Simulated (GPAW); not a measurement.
# Core-hole calculation of the Ga K edge in Ga (P2_1/m), part 2 of 2

Aim: the dependence of the Ga K near-edge features of Ga (P2_1/m) on volume.

GPAW 26.7.0; X-ray absorption from dipole matrix elements to empty bands, plane-wave PAW LDA.

So far. Step 6 (Spectrum with XCH, Ga atom 1): The scaled spectrum changes by 6 % r.m.s. Another feature, at 10.8 eV (1.26), becomes the highest below 24 eV; the one at 2.8 eV (1.31) is now at 3.0 eV (1.26). Step 8 (Spectrum with XCH, Ga atom 1): Against the first run the r.m.s. difference is 3 %. The highest intensity below 24 eV goes from 2.8 eV (1.31) to 3.0 eV (1.29).

This is not the structure that Ga takes at ambient pressure and room temperature (space group No. 64); it is a model or a phase of other conditions.

**10. Spectrum with XCH, Ga atom 1**

Changed against the first core-hole run: volume scale from 1 to 1.06.

xas.py

```python
import numpy as np
from ase import Atoms
from ase.parallel import parprint, paropen
from gpaw import GPAW, PW, FermiDirac, Mixer, MixerDif, setup_paths
from gpaw.test import gen
setup_paths.insert(0, '.')
gen('Ga', name='fch1s', xcname='LDA', corehole=(1, 0, 1), write_xml=True)
from gpaw.mpi import world
world.barrier()

atoms = Atoms('Ga12',
    cell=[[0, 6.6919408, 0],
     [4.20269436, -3.3459704, -4.0685337],
     [-4.29604999, 3.3459704, -4.0685337]],
    scaled_positions=[[0.29150428, 0.53142087, 0.6984123],
     [0.45817095, 0.19808754, 0.03174563],
     [0.79150429, 0.53142087, 0.6984123],
     [0.95817095, 0.19808754, 0.03174563],
     [0.62483762, 0.8647542, 0.36507897],
     [0.12483762, 0.8647542, 0.36507897],
     [0.37516238, 0.1352458, 0.63492103],
     [0.54182905, 0.80191246, 0.96825437],
     [0.87516238, 0.1352458, 0.63492103],
     [0.04182905, 0.80191246, 0.96825437],
     [0.70849571, 0.46857913, 0.3015877],
     [0.20849571, 0.46857913, 0.3015877]],
    pbc=True)
atoms.calc = calc = GPAW(legacy_gpaw=True, mode=PW(430), xc='LDA', setups={0: 'fch1s'},
    kpts={'size': (3, 3, 3), 'gamma': True}, occupations=FermiDirac(0.1),
    charge=-1, mixer=Mixer(0.1, 5, 50), maxiter=150,
    convergence={'density': 0.0001}, txt='scf.txt')
energy = atoms.get_potential_energy() + calc.get_reference_energy()
ef = calc.get_fermi_level()
out = dict(energy=energy, fermi=ef, forces=atoms.get_forces().tolist())
parprint(f'all-electron energy {energy:.4f} eV, Fermi level {ef:.4f} eV')
ev = np.array([[calc.get_eigenvalues(k, s) for k in range(len(calc.get_ibz_k_points()))] for s in range(calc.get_number_of_spins())])
out['homo'], out['lumo'], out['counts'] = ev[ev < ef].max(), ev[ev > ef].min(), sorted(set((ev < ef).sum((0, 2)).tolist()))
out['filled'] = (ev[:, 0] < ef).sum(1).tolist()

from ase.units import Ha
from gpaw.xas import dipole_matrix_elements
nb = int(calc.get_number_of_electrons() / 2) + 140
top, nb = nb, nb + 8 + nb // 12
nscf = calc.fixed_density(kpts={'size': (3, 3, 3), 'gamma': True}, nbands=nb,
    convergence={'bands': top, 'eigenstates': 1e-5}, maxiter=60, txt='nscf.txt')
cell = atoms.cell.array
ops = [cell.T @ U.T @ np.linalg.inv(cell.T) for U in nscf.wfs.kd.symmetry.op_scc]
E = np.arange(-6, 34, 0.1)
fwhm = np.interp(E, [4, 25], [1.82, 3.5])
Y, X, zero, highest = 0, 0, 1e9, 1e9
for spin in range(nscf.get_number_of_spins()):
    wfs = nscf.wfs
    A = dipole_matrix_elements(wfs.setups[0])
    eps = np.zeros((wfs.kd.nibzkpts, nb))
    d = np.zeros((3, A.shape[1], wfs.kd.nibzkpts, nb), complex)
    for kpt in wfs.kpt_u:
        if kpt.s == spin and 0 in kpt.P_ani:
            eps[kpt.k] = kpt.eps_n * Ha
            d[:, :, kpt.k] = (kpt.weight * wfs.nspins / 2) ** 0.5 * np.inner(A, kpt.P_ani[0])
    world.sum(eps)
    world.sum(d)
    T = np.einsum('amkn,bmkn->abkn', d, d.conj()).real
    T = sum(np.einsum('ai,ijkn,bj->abkn', R, T, R) for R in ops) / len(ops)
    empty = eps > ef
    zero, highest = min(zero, eps[empty].min()), min(highest, eps[:, top - 1].min())
    lines = [(eps, T, empty)] if spin == 0 else lines + [(eps, T, empty)]
for eps, T, empty in lines:
    f = np.einsum('aakn->akn', T).reshape(3, -1)
    x = eps.ravel() - zero
    w = np.interp(x, E, fwhm) / 2.35482
    g = np.exp(-0.5 * ((E[:, None] - x) / w) ** 2) / (w * (2 * np.pi) ** 0.5)
    Y = Y + (f * empty.ravel()) @ g.T
    X = X + (f * ~empty.ravel()) @ g.T
out.update(E=E.round(2).tolist(), xas=Y.tolist(), xes=X.tolist(), zero=zero, valid=highest - zero, nk=len(eps), nb=nb)
for i in range(0, len(E), 10):
    parprint(f'{E[i]:7.2f}', *(f'{v:10.3e}' for v in Y[:, i]))
import json
with paropen('out.json', 'w') as f:
    json.dump(out, f)
```

Launch:

```
OMP_NUM_THREADS=1 mpirun -n 2 gpaw python xas.py
```

Elapsed: 3.2 min, on 2 MPI ranks of Arm Neoverse V1, shared host; peak memory 0.43 GiB; 6.3 min of CPU time.

| E (eV) | first run | this run |
| --- | --- | --- |
| -2.0 | 0.01 | 0.00 |
| -1.0 | 0.10 | 0.08 |
| 0.0 | 0.50 | 0.41 |
| 1.0 | 0.98 | 0.92 |
| 2.0 | 1.22 | 1.39 |
| 3.0 | 1.31 | 1.37 |
| 4.0 | 1.22 | 1.27 |
| 5.0 | 1.18 | 1.28 |
| 6.0 | 1.21 | 1.17 |
| 7.0 | 1.27 | 1.25 |
| 8.0 | 1.21 | 1.38 |
| 9.0 | 1.21 | 1.29 |
| 10.0 | 1.28 | 1.21 |
| 11.0 | 1.21 | 1.06 |
| 12.0 | 0.96 | 0.75 |
| 13.0 | 0.68 | 0.60 |
| 14.0 | 0.58 | 0.65 |
| 15.0 | 0.66 | 0.71 |
| 16.0 | 0.76 | 0.73 |
| 17.0 | 0.77 | 0.74 |
| 18.0 | 0.77 | 0.76 |
| 19.0 | 0.77 | 0.78 |
| 20.0 | 0.75 | 0.76 |
| 21.0 | 0.71 | 0.72 |
| 22.0 | 0.68 | 0.68 |
| 23.0 | 0.65 | 0.66 |
| 24.0 | 0.63 | 0.63 |
| 25.0 | 0.62 | 0.62 |
| 26.0 | 0.62 | 0.62 |
| 27.0 | 0.61 | 0.63 |
| 28.0 | 0.60 | 0.64 |

This run also has another mesh (3×3×3 against 4×4×4), so the 8 % r.m.s. difference can't be laid on the changed setting alone. The highest intensity below 24 eV goes from 2.8 eV (1.31) to 2.4 eV (1.45).

The photon energy of the zero moves by -0.01 eV.

**11. The volumes side by side**

| volume | nearest distance (Å) | shift of the zero (eV) | maximum 1 (eV above own zero) |
| --- | --- | --- | --- |
| 0.94 | 2.654 | +0.02 | 3.0 |
| 0.97 | 2.682 | +0.01 | 3.0 |
| 1 | 2.710 | +0.00 | 2.8 |
| 1.06 | 2.763 | -0.01 | 2.4 |

The curves, each shifted by its zero's change so that they share one photon-energy axis, counted from the zero at V × 1:

| E (eV) | V × 0.94 | V × 0.97 | V × 1 | V × 1.06 |
| --- | --- | --- | --- | --- |
| -2.0 | 0.00 | 0.00 | 0.01 | 0.00 |
| -1.0 | 0.09 | 0.09 | 0.10 | 0.08 |
| 0.0 | 0.45 | 0.47 | 0.50 | 0.42 |
| 1.0 | 0.92 | 0.95 | 0.98 | 0.93 |
| 2.0 | 1.16 | 1.19 | 1.22 | 1.39 |
| 3.0 | 1.26 | 1.29 | 1.31 | 1.37 |
| 4.0 | 1.19 | 1.20 | 1.22 | 1.27 |
| 5.0 | 1.13 | 1.15 | 1.18 | 1.27 |
| 6.0 | 1.15 | 1.18 | 1.21 | 1.17 |
| 7.0 | 1.23 | 1.25 | 1.27 | 1.25 |
| 8.0 | 1.21 | 1.21 | 1.21 | 1.38 |
| 9.0 | 1.16 | 1.18 | 1.21 | 1.29 |
| 10.0 | 1.23 | 1.26 | 1.28 | 1.21 |
| 11.0 | 1.26 | 1.24 | 1.21 | 1.06 |
| 12.0 | 1.13 | 1.05 | 0.96 | 0.75 |
| 13.0 | 0.86 | 0.76 | 0.68 | 0.60 |
| 14.0 | 0.65 | 0.61 | 0.58 | 0.65 |
| 15.0 | 0.64 | 0.65 | 0.66 | 0.71 |
| 16.0 | 0.74 | 0.75 | 0.76 | 0.73 |
| 17.0 | 0.79 | 0.78 | 0.77 | 0.74 |
| 18.0 | 0.78 | 0.77 | 0.77 | 0.76 |
| 19.0 | 0.78 | 0.78 | 0.77 | 0.78 |
| 20.0 | 0.78 | 0.77 | 0.75 | 0.76 |
| 21.0 | 0.74 | 0.73 | 0.71 | 0.72 |
| 22.0 | 0.69 | 0.69 | 0.68 | 0.68 |
| 23.0 | 0.66 | 0.65 | 0.65 | 0.66 |
| 24.0 | 0.62 | 0.62 | 0.63 | 0.63 |
| 25.0 | 0.60 | 0.61 | 0.62 | 0.62 |
| 26.0 | 0.60 | 0.61 | 0.62 | 0.62 |
| 27.0 | 0.61 | 0.62 | 0.61 | 0.63 |
| 28.0 | 0.61 | 0.60 | 0.60 | 0.64 |

**12. Summary of results**

| Property | Result |
| --- | --- |
| absorber and edge | Ga K, atom 1 of the ground-state input (counted from 1) |
| surroundings | 6 Ga at 2.71 to 2.81 Å, 2 Ga at 2.84 Å and 2 Ga at 3.28 Å (10-fold, site symmetry m) |
| highest intensity below 24 eV | 2.8 eV above the zero, height 1.31 |

From V × 0.94 to V × 1.06 the nearest distance grows by 0.108 Å and the zero moves by -0.03 eV. Above their own zero, the maxima move from 3.0 to 2.4 eV. The meshes differ between volumes, which adds to the changes. The Ga K edge of atom 1, with 6 Ga at 2.71 to 2.81 Å, 2 Ga at 2.84 Å and 2 Ga at 3.28 Å (10-fold, site symmetry m), has its highest intensity of the first 24 eV at 2.8 eV above the zero, 1.3 times the mean level of the first 20 eV (Gaussian full width 1.82 eV up to 4 eV, rising linearly to 3.5 eV at 25 eV). At the Ga K edge of atom 1 polarisation matters most near 2.2 eV, where the curves differ by 0.4 on this scale. The script folds with a Gaussian, whereas the core hole's own line is a Lorentzian, so the onset is too steep and the first peak too high. The mesh is coarse (0.30 Å⁻¹ between points), so small maxima may be mesh ripples. Lifetime broadening is put in by hand, and intensities beyond about 20 eV depend on it and on the partial waves; weight that the partial waves miss at high energy is lost. The structure is a computed Materials Project entry and may be a hypothetical form.

[Logs are printed without paths, hosts, clocks, repeated set-up lines and the standing remarks that a program may print on its own settings, such as how far it seeks lower states.]

[Hosts, paths, dates, database ids (printed as entryN), source tags and the programs' standing remarks are cut or masked in the printed files.]

[Lists of maxima count a maximum above −3 eV only where it reaches 4 % of the highest in the window and stands out from its surroundings by 2 % of it (1.5 % where it reaches 55 %); shoulders and weaker maxima are passed over, and of the rest the first, up to two pre-edge ones and the few strongest are named.]
